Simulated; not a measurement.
## Re (P6_3/mmc, 2 atoms in the cell): mode 5 E2g against volume, fitted and tested on a withheld row

System: Re (P6_3/mmc, 2 atoms in the cell), 2 Re in the cell. From the study “Re (P6_3/mmc, 2 atoms in the cell): zone-centre modes under pressure”.

Method: DFT LDA, scalar-relativistic, plane waves, PAW; PAW set soft_1. Settings shared by all rows: cutoff 420 eV. These are harmonic frequencies at zero temperature: anharmonic shifts, linewidths and thermal expansion are left out. Spin-orbit coupling is left out, which can matter for the heavy elements here. The PAW files were made for PBE; the program adapts parts of them to the functional of the run, but their partial waves stay those of PBE, an approximation that was not tested in this session. Only the zone centre was solved, so an instability at another wavevector cannot show here.

Each mode is tracked from rest by its pattern, and modes that stay within 0.3 cm⁻¹ of each other stand once; imaginary frequencies occur in the series; shape and atoms are relaxed in each cell where symmetry leaves them free; all runs use 18×18×12 k points and Methfessel-Paxton smearing of 0.2 eV.

Results; the value marked ? is withheld:

| volume (Å³/atom) | mode 5 E2g (cm⁻¹) |
| --- | --- |
| 12.898 | ? |
| 13.184 | 138.19 |
| 13.471 | 134.64 |
| 13.757 | 130.57 |
| 14.044 | 125.99 |
| 14.187 | 123.55 |
| 14.331 | 121.05 |
| 14.617 | 115.93 |
| 14.904 | 110.80 |
| 15.19 | 105.79 |

Q: Fit the rows given and predict the mode 5 E2g at volume = 12.898 Å³/atom.

**Law.** A mode obeys ln ω = const − γ ln V where its Grüneisen parameter γ is constant; over this range γ drifts, so a cubic in u = ln(V/14.187) is fitted. In symbols, ln ω = c0 + c1 u + c2 u² + c3 u³, with mode 5 E2g in cm⁻¹.

**Fit.** Least squares on 9 rows gives c0 = 4.8165, c1 = -1.974, c2 = -5.1995 and c3 = 12.3651.

| volume (Å³/atom) | ln ω | computed | fit | computed − fit |
| --- | --- | --- | --- | --- |
| 13.184 | 4.9286 | 138.19 | 138.160 | 0.030 |
| 13.471 | 4.9026 | 134.64 | 134.702 | -0.062 |
| 13.757 | 4.8719 | 130.57 | 130.578 | -0.008 |
| 14.044 | 4.8362 | 125.99 | 125.958 | 0.032 |
| 14.187 | 4.8166 | 123.55 | 123.532 | 0.018 |
| 14.331 | 4.7962 | 121.05 | 121.031 | 0.019 |
| 14.617 | 4.7530 | 115.93 | 115.961 | -0.031 |
| 14.904 | 4.7077 | 110.80 | 110.832 | -0.032 |
| 15.19 | 4.6615 | 105.79 | 105.777 | 0.013 |

At u = 0 the slope gives γ = −c1 = 1.97, and γ changes by −2 c2 = 10.4 per unit of ln V.

**Prediction.** At volume = 12.898 Å³/atom, the fit gives ln ω = 4.9467, so the law predicts 140.705 cm⁻¹. The computed value is 141.37 cm⁻¹, 0.665 above the prediction (0.5 % of it). The row lies beyond the fitted rows, so this is an extrapolation.

So the prediction fails: the law follows the fitted rows but not this one.

Wall times in the study that this comes from, which may hold more runs than are used here (LDA, Re, 2 atoms, cutoff 420 eV), all on 4 threads of Arm Neoverse V1, shared host:

| run | k-mesh | runs | wall time |
| --- | --- | --- | --- |
| cell relaxation | 9×9×4 | 1 | 1.9 s |
| cell relaxation | 18×18×10 | 1 | 7 s |
| cell relaxation | 18×18×12 | 10 | 4 to 8.1 s each |
| DFPT phonons | 18×18×12 | 10 | 21 to 26 s each |

[Hosts, paths, dates, database ids (printed as entryN), source tags and the programs' standing remarks are cut or masked in the printed files.]
